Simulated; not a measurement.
# K2MnF4: the g tensor from first principles

Aim: the g tensor that the resonance of K2MnF4 should show and the anisotropy of its spins, with the hyperfine coupling at the magnetic ion.

Method: DFT, PBE+U, plane-wave PAW, PAW set soft_2, collinear spin, scalar-relativistic.

## 1. Starting point

The structure is tetragonal, space group I4/mmm (No. 139). Conventional cell: a = 4.155 Å, b = 4.155 Å, c = 13.205 Å, α = 90.00°, β = 90.00°, γ = 90.00°. Nearest to Mn lie 6 F at 2.08 to 2.11 Å. Nearest to K lie 9 F at 2.57 to 2.94 Å. Nearest to F lie 2 Mn at 2.08 Å and 4 K at 2.83 Å. Nearest to F lie 1 Mn at 2.11 Å and 5 K at 2.57 to 2.94 Å. Farther neighbours and most contacts between anions are not listed.

The structure is a relaxed one from the Materials Project, so its cell can be off by a few per cent.

The primitive cell that is run holds one Mn ion, whose images are parallel to it.

## 2. Spin density and spin-orbit coupling

One collinear run gives the spin density, also at the nuclei; a second pass then couples the two spin channels by spin-orbit coupling for several directions of the moment, which gives orbital moments and direction energies. U = 4 eV on Mn is meant to offset the tendency of semilocal functionals to spread the spin.

File input.yaml:

```yaml
crystal:
  lattice:
    - [-2.0772624907, 2.0772624907, 6.6026141414]
    - [2.0772624907, -2.0772624907, 6.6026141414]
    - [2.0772624907, 2.0772624907, -6.6026141414]
  atoms:
    - { symbol: Mn, position: [0.0, 0.0, 0.0], spin: 5.0 }
    - { symbol: K, position: [0.64540044, 0.64540044, 0.0] }
    - { symbol: K, position: [0.35459956, 0.35459956, 0.0] }
    - { symbol: F, position: [0.0, 0.5, 0.5] }
    - { symbol: F, position: [0.5, 0.0, 0.5] }
    - { symbol: F, position: [0.84023654, 0.84023654, 0.0] }
    - { symbol: F, position: [0.15976346, 0.15976346, 0.0] }
magnetization:
  spin_polarized: true
kpoints:
  mp_grid: { grid: [6, 6, 6] }
scf:
  lower_state_search: "off"
  occupations: { method: fermi_dirac, width: 0.01 }
hamiltonian:
  xc: pbe
  hubbard: [{ species: Mn, l: d, u_eff: 4 }]
output:
  efg:
    contact_densities: true
    quadrupole_moments_barn: { Mn: 0.33, K: 0.0603 }
  forces: true
  eigenstates:
    nscf_kmesh: { grid: [6, 6, 6] }
    top_band: c59
    magnetocrystalline_anisotropy:
      directions:
# [... lines on directions and stored grids left out ...]
```

Command:

```console
dft run input.yaml --threads 2 --pin off --max-ram 5120MiB --backend cpu --events-out ev --progress --plain --runs-dir out
```

Numbers of over 12 decimals in the logs are rounded to 6 here.

What it wrote:

```text
basis.fft_grid_basis auto: the FFT boxes are laid along the combinations [[1, -1, 0], [0, 1, 0], [1, 0, 1]] of the cell's own vectors, 5.875, 7.227 and 4.155 Å long. The dense box has 40×50×30 points. Along the cell's own vectors, as sized, it would have 50×50×50, 2.08 times as many. Of the 16 symmetry operations that the crystal satisfies within crystal.symmetry.tolerance (time reversal apart; of a slab, those that  [...]
[...]
Engine: dft, x86_64-unknown-linux-gnu
Pseudopotentials: kind: paw
Pseudopotential: Mn, paw, valence charge 15, recommended cutoff 420 eV (normal), Mn.paw
Pseudopotential: K, paw, valence charge 9, recommended cutoff 420 eV (normal), K.paw
Pseudopotential: F, paw, valence charge 7, recommended cutoff 420 eV (normal), F.paw
Functional definition: PBE
  parameter kappa = 0.804
  parameter beta = 0.066725
  exchange = pbe_x(kappa = kappa, mu = beta*pi^2/3)
  correlation = pbe_c(beta = beta)
Crystal: 7 atoms, lattice volume = 113.962 Å³
Basis set: ecut = 420 eV, 2195 PW (Γ), FFT grids on a1−a2, a2, a1+a3, exchange–correlation on 80×100×60 points (8 copies of the dense FFT grid, shifted against one another)
Bands: 40, of which v1, the nominal top of the filled ones, is band 31 counted from 1 (30 counted from 0)
Symmetry: 16 space group operations
Space group: I4/mmm (ITA 139), of the structure as read, at distance tolerance 4.8e-5 Å
Magnetic group: BNS 139.531 (UNI 1191), of the structure as read, at distance tolerance 4.8e-5 Å
k-points: 30 of 216
Non-local potential: Mn, projectors of the file, l = 0: 3, l = 1: 2, l = 2: 3, l = 3: 1
Non-local potential: K, projectors of the file, l = 0: 3, l = 1: 2, l = 2: 2
Non-local potential: F, projectors of the file, l = 0: 2, l = 1: 2, l = 2: 1
PAW form: soft (Blöchl's): semilocal exchange-correlation on the pseudo side does not see the compensation charge
PAW one-centre angular grid: Mn, 590 points (default); XC on 64 Gauss nodes
PAW one-centre angular grid: K, 110 points (default); XC on 64 Gauss nodes
PAW one-centre angular grid: F, 110 points (default); XC on 64 Gauss nodes
Initial density: superposition of atomic densities (chi_scale 0.1, normalization cell, long waves kept (reshape's long-wave potential 0.09 eV rms))
Starting moments: Σ|m| = 5 μB on 1 of 7 sites
Initial wavefunctions: pseudopotential atomic-orbital guess
Functional: x = pbe(κ = 0.804, μ = 0.219515), c = pbe(β = 0.066725)
SCF iter   1: F=—  HF=-10229.650657 eV  |F-HF|=—  |Δ(HF+E_count)|=         —  Δρ=2.64e-1 (↑1.21e-1 ↓2.64e-1)  dr2=1.58e2  dr2_m=6.80e0  M=3.693 μB ∫|m|=3.693 μB  β_m=0.30  ethr=3.10e-3  ⟨swp⟩=8.6  Hψ=10769  notcnv=0  defer=1
preconditioner: auto → Kerker (q_TF=auto, 2.458 Å⁻¹)  [metal: Δε(μ)=0.003 eV  Ē_g=13.561 eV  σ=0.010 eV  W_gap=0.08  n_scr=32 (ndim 8)  ℏωp=24.3 eV  f_vac=0.047  D(μ)=25.89/eV (n_scr^D=532)]
spin=Collinear: Kerker preconditioning applied to the charge; magnetization (m = ρ↑ − ρ↓) channel mixes plain (no charge-response kernel on spin).
SCF iter   2: F=—  HF=-10215.382915 eV  |F-HF|=—  |Δ(HF+E_count)|=    1.43e1  Δρ=2.91e-2 (↑2.84e-2 ↓2.91e-2)  dr2=3.16e0  dr2_m=5.51e-2  M=5.000 μB ∫|m|=5.006 μB  β_m=0.30  ethr=3.10e-3  ⟨swp⟩=4.3  Hψ=6875  notcnv=0  defer=168
preconditioner: auto → Resta (q_TF=auto, 2.458 Å⁻¹)  ε∞=3.5  [insulator: Δε(μ)=1.720 eV  Ē_g=15.507 eV  σ=0.010 eV  W_gap=1.00  n_scr=32 (ndim 8)  ℏωp=24.3 eV  f_vac=0.049  D(μ)=0.00/eV (n_scr^D=0)  ε∞_Penn≈3.5]
spin=Collinear: Resta preconditioning applied to the charge; magnetization (m = ρ↑ − ρ↓) channel mixes plain (no charge-response kernel on spin).
SCF iter   3: F=—  HF=-10214.697760 eV  |F-HF|=—  |Δ(HF+E_count)|=   6.85e-1  Δρ=1.90e-2 (↑1.79e-2 ↓1.90e-2)  dr2=1.55e0  dr2_m=4.47e-2  M=5.000 μB ∫|m|=5.006 μB  β_m=0.30  ethr=3.10e-3  ⟨swp⟩=3.5  Hψ=4682  notcnv=0  defer=177
Mixer restart at iter 3: flushing history
spin-set hold released at iteration 3 (the charge has settled, or the pull on large starting moments outlasts its swing): the magnetisation degrees of freedom join the quasi-Newton model from the next iteration; the mixer history was flushed
SCF iter   4: F=—  HF=-10214.490395 eV  |F-HF|=—  |Δ(HF+E_count)|=   2.07e-1  Δρ=1.30e-2 (↑1.25e-2 ↓1.30e-2)  dr2=8.11e-1  dr2_m=3.01e-2  M=5.000 μB ∫|m|=5.009 μB  β_m=0.60  ethr=2.54e-3  ⟨swp⟩=2.7  Hψ=3396  notcnv=0  defer=177
SCF iter   5: F=—  HF=-10214.411572 eV  |F-HF|=—  |Δ(HF+E_count)|=   7.88e-2  Δρ=4.00e-3 (↑4.00e-3 ↓3.97e-3)  dr2=6.17e-2  dr2_m=4.06e-4  M=5.000 μB ∫|m|=5.009 μB  β_m=0.68  ethr=1.33e-3  ⟨swp⟩=4.2  Hψ=5146  notcnv=0  defer=177
SCF iter   6: F=—  HF=-10214.421569 eV  |F-HF|=—  |Δ(HF+E_count)|=   1.00e-2  Δρ=1.55e-3 (↑1.55e-3 ↓1.41e-3)  dr2=6.46e-3  dr2_m=4.05e-5  M=5.000 μB ∫|m|=5.008 μB  β_m=0.74  ethr=1.01e-4  ⟨swp⟩=4.4  Hψ=5260  notcnv=0  defer=165
SCF iter   7: F=—  HF=-10214.424355 eV  |F-HF|=—  |Δ(HF+E_count)|=   2.79e-3  Δρ=7.07e-4 (↑7.07e-4 ↓6.96e-4)  dr2=1.43e-3  dr2_m=8.09e-6  M=5.000 μB ∫|m|=5.008 μB  β_m=0.67  ethr=1.06e-5  ⟨swp⟩=3.9  Hψ=4447  notcnv=0  defer=165
SCF iter   8: F=—  HF=-10214.424608 eV  |F-HF|=—  |Δ(HF+E_count)|=   2.53e-4  Δρ=2.02e-4 (↑2.02e-4 ↓1.99e-4)  dr2=1.07e-4  dr2_m=8.63e-7  M=5.000 μB ∫|m|=5.008 μB  β_m=0.84  ethr=2.34e-6  ⟨swp⟩=2.4  Hψ=4143  notcnv=0  defer=165
SCF iter   9: F=—  HF=-10214.424916 eV  |F-HF|=—  |Δ(HF+E_count)|=   3.07e-4  Δρ=6.59e-5 (↑6.59e-5 ↓6.28e-5)  dr2=1.51e-5  dr2_m=2.90e-8  M=5.000 μB ∫|m|=5.008 μB  β_m=0.83  ethr=1.75e-7  ⟨swp⟩=2.4  Hψ=4213  notcnv=0  defer=165
SCF iter  10: F=—  HF=-10214.424932 eV  |F-HF|=—  |Δ(HF+E_count)|=   1.62e-5  Δρ=4.59e-5 (↑4.56e-5 ↓4.59e-5)  dr2=5.80e-6  dr2_m=2.67e-8  M=5.000 μB ∫|m|=5.008 μB  β_m=0.70  ethr=2.48e-8  ⟨swp⟩=2.0  Hψ=4037  notcnv=0  defer=165
SCF iter  11: F=—  HF=-10214.424932 eV  |F-HF|=—  |Δ(HF+E_count)|=   3.56e-7  Δρ=1.03e-5 (↑1.03e-5 ↓7.10e-6)  dr2=4.27e-7  dr2_m=1.18e-8  M=5.000 μB ∫|m|=5.008 μB  β_m=0.85  ethr=9.50e-9  ⟨swp⟩=2.0  Hψ=3135  notcnv=0  defer=165
iter 12 met the thresholds in force, and the SCF goes on: an eigenvalue changes by 0.58 meV, over its tolerance of 0.50 meV (output.eigenvalues, Limitations)
SCF iter  12: F=-10214.424933 eV  HF=-10214.424933 eV  |F-HF|=4.07e-8  |Δ(HF+E_count)|=   1.00e-6  Δρ=2.63e-6 (↑2.63e-6 ↓1.79e-6)  dr2=2.82e-8  dr2_m=7.11e-10  M=5.000 μB ∫|m|=5.008 μB  β_m=0.93  ethr=1.64e-10  ⟨swp⟩=16.1  Hψ=17860  notcnv=0
iter 13 met the thresholds in force, and the SCF goes on: an eigenvalue changes by 0.06 meV, over its tolerance of 0.05 meV (output.eigenvalues, Limitations)
SCF iter  13: F=-10214.424933 eV  HF=-10214.424933 eV  |F-HF|=1.09e-9  |Δ(HF+E_count)|=   5.10e-8  Δρ=4.91e-7 (↑4.91e-7 ↓3.91e-7)  dr2=1.18e-9  dr2_m=2.71e-11  M=5.000 μB ∫|m|=5.008 μB  β_m=1.00  ethr=4.62e-11  ⟨swp⟩=5.2  Hψ=12650  notcnv=0
Mixer restart at iter 13: flushing history
SCF iter  14: F=-10214.424933 eV  HF=-10214.424933 eV  |F-HF|=5.07e-10  |Δ(HF+E_count)|=   1.65e-9  Δρ=3.49e-7 (↑3.49e-7 ↓2.36e-7)  dr2=5.62e-10  dr2_m=9.31e-12  M=5.000 μB ∫|m|=5.008 μB  ethr=1.93e-12  ⟨swp⟩=4.3  Hψ=12214  notcnv=0
SCF 1 converged in 14 iterations: F = -10214.424933 eV  dr2 = 5.62e-10
  greatest PAW one-centre occupation: 1.005 electrons in one spin orbital (limit 2), on the Mn atom at site 0 (counted from 0), in its partial waves of l = 1
NSCF: frozen V_eff on 30 k-points
Magnetocrystalline anisotropy: 0 of 30 k-points coupled
Magnetocrystalline anisotropy: 30 of 30 k-points coupled
SCF converged after 14 iterations
an eigenvalue changed by more than its tolerance at an iteration that met the thresholds in force, so the SCF went on 2 times, its first undamped step at iteration 13: the last check found none over its tolerance
Magnetization: 5.0000 μB (33.0000 up, 28.0000 down)
Absolute magnetization: 5.0078 μB (∫|ρ↑−ρ↓|, with the PAW one-centre terms)
Spin contamination: 0.0040 ħ² per cell (⟨S²⟩ above its minimum at these occupations)
Per-site moments (μB) at R_I (Å): [(4.189946, 0.856871), (0.00111599, 1.061303), (0.00111599, 1.061303), (0.056709, 0.856871), (0.056709, 0.856871), (0.030499, 0.870257), (0.030499, 0.870257)]
Free energy (F): -10214.424933 eV
Harris-Foulkes:  -10214.424933 eV  (|F-HF|=5.07e-10)
Internal energy: -10214.424933 eV  (E = F + TS)
E sigma→0 (E₀):  -10214.424933 eV
Fermi energy:    6.804406 eV
[...]
--- Forces (eV/Å), atoms counted from 1 ---
  atom   1  Mn     0.00000000     0.00000000    -0.00000000
  atom   2  K     -0.00000000     0.00000000     0.09616026
  atom   3  K      0.00000000    -0.00000000    -0.09616026
  atom   4  F      0.00000000    -0.00000000    -0.00000000
  atom   5  F      0.00000000     0.00000000    -0.00000000
  atom   6  F      0.00000000    -0.00000000    -0.23291731
  atom   7  F     -0.00000000    -0.00000000     0.23291731
  max |Σ_I F_I| component: 8.13e-20 eV/Å
--- PAW observables at the nuclei: V_zz in 10²¹ V/m², potentials from the cell's mean, atoms counted from 1 ---
  atom   1  Mn V_zz =    -0.599755   η = 0.0000   by run symmetry: allowed   C_q = -4.7857 MHz
            electrostatic potential = -3025.569034 V   contact ρ = 87775.308144 e/Å³   contact ρ_s (e/Å³): all electrons -4.592795, valence +5.267922
[...]
atom   3  K  V_zz =    -1.237553   η = 0.0000   by run symmetry: allowed   C_q = -1.8044 MHz
            electrostatic potential = -2064.814606 V   contact ρ = 34766.553473 e/Å³   contact ρ_s (e/Å³): all electrons +0.014711, valence +0.015409
  atom   4  F  V_zz =    +5.798807   η = 0.1063   by run symmetry: allowed
            electrostatic potential = -736.295638 V   contact ρ = 3126.779670 e/Å³   contact ρ_s (e/Å³): all electrons +0.981366, valence +1.121899
  atom   5  F  V_zz =    +5.798807   η = 0.1063   by run symmetry: allowed
            electrostatic potential = -736.295638 V   contact ρ = 3126.779670 e/Å³   contact ρ_s (e/Å³): all electrons +0.981366, valence +1.121899
  atom   6  F  V_zz =    +2.859438   η = 0.0000   by run symmetry: allowed
            electrostatic potential = -737.072079 V   contact ρ = 3127.031515 e/Å³   contact ρ_s (e/Å³): all electrons +0.408709, valence +0.480052
  atom   7  F  V_zz =    +2.859438   η = 0.0000   by run symmetry: allowed
            electrostatic potential = -737.072079 V   contact ρ = 3127.031515 e/Å³   contact ρ_s (e/Å³): all electrons +0.408709, valence +0.480052
--- Band table (eV; the first three rows and the last of 60) ---
[...]
Occupation matrices written to <dir>
```

It took 64 s on 2 threads of Intel Xeon Platinum 8375C at 2.90GHz (Ice Lake), shared host; peak memory 0.85 GiB; 2.1 min of CPU time.

The cell carries 5.00 μB, S = 5/2 on each ion. Mn (atom 1) has 6 F at 2.08 to 2.11 Å round it and 4.19 μB in its sphere.

From the anisotropy table, summed over the spheres:

| direction | energy (meV) | orbital moment (μB) | on atom 1 (μB) |
| --- | --- | --- | --- |
| [1 0 0] | 0.0000 | 0.0000 | 0.0000 |
| [0 1 0] | 0.0000 | 0.0000 | 0.0000 |
| [0 0 1] | 0.0070 | -0.0003 | -0.0003 |
| [1 1 0] | -0.0001 | 0.0000 | 0.0000 |
| [1 0 1] | 0.0034 | -0.0001 | -0.0001 |
| [0 1 1] | 0.0034 | -0.0001 | -0.0001 |
| [1 1 1] | 0.0022 | -0.0001 | -0.0001 |

With g(n) = 2.0023 + L(n)/S, L and S summed over the cell's ions (S = 5/2), fitted to a symmetric tensor and averaged over the point group, the principal values are:

g = 2.0023, isotropic.

The direction energies per ion, fitted to a tensor and divided by S(S − 1/2), give D = +339 MHz.

Isotropic hyperfine couplings from the spin density at the nuclei:

| atom | nucleus | atoms with this value | A_iso (MHz) |
| --- | --- | --- | --- |
| 1 | ⁵⁵Mn | 1 | -150.3 |
| 4 | ¹⁹F | 2 | 122.2 |
| 6 | ¹⁹F | 2 | 50.9 |
| 2 | ³⁹K | 2 | 0.1 |

The ion's own value rests on core polarisation and comes out too small in this program at this level.

## 3. Levels and settings side by side

No level is known beforehand to be right for these quantities, so the functional, U and numerical settings are varied. All functionals run on PAW datasets made for PBE.

Times are on 2 threads of Intel Xeon Platinum 8375C at 2.90GHz (Ice Lake), shared host.

| run | mesh | time | moment (μB) | g₁ | g₂ | g₃ | D (MHz) | A_iso ⁵⁵Mn (MHz) | A_iso ¹⁹F (MHz) |
| --- | --- | --- | --- | --- | --- | --- | --- | --- | --- |
| PBE+U Mn 4 eV | 6×6×6 | 64 s | 5.00 | 2.0022 | 2.0023 | 2.0023 | 339 | -150.3 | 122.2 |
| PBE | 6×6×6 | 59 s | 5.00 | 2.0025 | 2.0028 | 2.0028 | 640 | -145.0 | 143.7 |
| PBE+U Mn 6 eV | 6×6×6 | 66 s | 5.00 | 2.0021 | 2.0022 | 2.0022 | 267 | -151.7 | 112.8 |
| r2SCAN | 6×6×6 | 50 s | 5.00 | 2.0022 | 2.0023 | 2.0023 | 339 | -135.6 | 148.4 |
| PBE+U Mn 4 eV, smearing 0.05 eV | 6×6×6 | 65 s | 5.00 | 2.0022 | 2.0023 | 2.0023 | 339 | -150.3 | 122.2 |

## 4. A run with a fault

One setting is now spoilt on purpose, to see whether the program objects and how far the results move.

Changes to input.yaml since step 2:

```diff
@@ -34 +34,3 @@
 # [... lines on directions and stored grids left out ...]
+basis:
+  ecutwfc: 200
```

What it wrote:

```text
Warning: basis.ecutwfc = 200 eV is below the records' recommended 420 eV, and the density's cutoff is lower with it unless basis.ecutrho_ratio is high enough to keep the records' density cutoff: compare with a run at a higher cutoff
[...]
Crystal: 7 atoms, lattice volume = 113.962 Å³
Basis set: ecut = 200 eV, 731 PW (Γ), FFT grids on a1+a3, a2+a3, a3, exchange–correlation on 40×40×72 points (8 copies of the dense FFT grid, shifted against one another)
Bands: 40, of which v1, the nominal top of the filled ones, is band 31 counted from 1 (30 counted from 0)
[... 1 set-up line as in the run before ...]
[...]
k-points: 30 of 216
[...]
Starting moments: Σ|m| = 5 μB on 1 of 7 sites
[...]
Internal energy: -10162.404671 eV  (E = F + TS)
E sigma→0 (E₀):  -10162.404671 eV
Fermi energy:    6.528179 eV
[...]
--- Forces (eV/Å), atoms counted from 1 ---
  atom   1  Mn     0.00000000     0.00000000     0.00000000
  atom   2  K     -0.00000000     0.00000000     0.26635094
  atom   3  K      0.00000000    -0.00000000    -0.26635094
  atom   4  F      0.00000000    -0.00000000    -0.00000000
  atom   5  F      0.00000000     0.00000000    -0.00000000
  atom   6  F      0.00000000     0.00000000    -0.13811405
  atom   7  F      0.00000000     0.00000000     0.13811405
  max |Σ_I F_I| component: 1.11e-16 eV/Å
[...]
atom   1  Mn V_zz =    -0.488467   η = 0.0000   by run symmetry: allowed   C_q = -3.8977 MHz
[...]
atom   4  F  V_zz =    +3.764744   η = 0.0919   by run symmetry: allowed
[...]
atom   5  F  V_zz =    +3.764744   η = 0.0919   by run symmetry: allowed
[...]
--- Band table (eV; the first three rows and the last of 60) ---
[...]
Occupation matrices written to <dir>
[key lines of the parts left out:]
SCF converged after 11 iterations
Magnetization: 5.0000 μB (33.0000 up, 28.0000 down)
Free energy (F): -10162.404671 eV
```

It took 54 s on 2 threads; peak memory 0.51 GiB; 1.7 min of CPU time.

The run ends with a warning (cutoff below recommended), and it is unsound (the cutoff lies far under what the files want): g averages 2.0025 against 2.0023 and A_iso on Mn (atom 1) is -170.8 MHz against -150.3. The fix: keep the cutoff that the datasets recommend.

## 5. Results

```
spin                : S = 5/2 on Mn (as for Mn²⁺ high-spin d⁵), 6 F at 2.08 to 2.11 Å
g                   : 2.0023 (mean; the three values lie within 0.0002)
D                   : +339 MHz
A_iso on Mn, atom 1 : -150.3 MHz (⁵⁵Mn)
A_iso on F, atom 4  : 122.2 MHz (¹⁹F)
A_iso on F, atom 6  : 50.9 MHz (¹⁹F)
A_iso on K, atom 2  : 0.1 MHz (³⁹K), unsettled: 0.0 to 0.1 over the runs
```

In words: As a paramagnet of local spins, K2MnF4 has S = 5/2 on each ion and g = 2.0023 (mean; the three values lie within 0.0002), with D = +339 MHz (PBE+U Mn 4 eV); the run puts the contact coupling on Mn at -150 MHz. The shift from the free-electron value is small, as for a half-filled shell without orbital momentum. D > 0: the spin prefers the plane across the main axis. The mean g shift is +0.000 at U = 0 eV, -0.000 at U = 4 eV and -0.000 at U = 6 eV. The run with smearing 0.05 eV moves g by less than 0.0001. Over the levels the principal g values move by up to 0.0006. Over the levels whose D holds up it spans +267 MHz to +640 MHz. Orbital moments are counted in the atomic spheres alone. The contact coupling of a d ion comes from core polarisation, which the runs underestimate, at times by more than half, by the functional and perhaps by the program's treatment of the core; the orbital part of the hyperfine coupling isn't included. The parallel pattern is a device, not a claim about the crystal's order. In it the couplings also hold the fields sent by neighbouring ions, which cancel in part in other patterns, so they aren't those of a dilute ion. In a concentrated magnet the direction energies also hold anisotropic exchange, and the dipolar anisotropy, which can be as large as this, is left out, so the crystal's easy axis can differ.

[Logs are printed without paths, hosts, clocks, repeated set-up lines and the standing remarks that a program may print on its own settings, such as how far it seeks lower states.]

[Hosts, paths, dates, database ids (printed as entryN), source tags and the programs' standing remarks are cut or masked in the printed files.]

[A later check with an all-electron program, on Mn²⁺ in one crystal, gave about the same coupling, so for Mn the shortfall against experiment is probably not the program's treatment of the core; other ions were not checked so.]
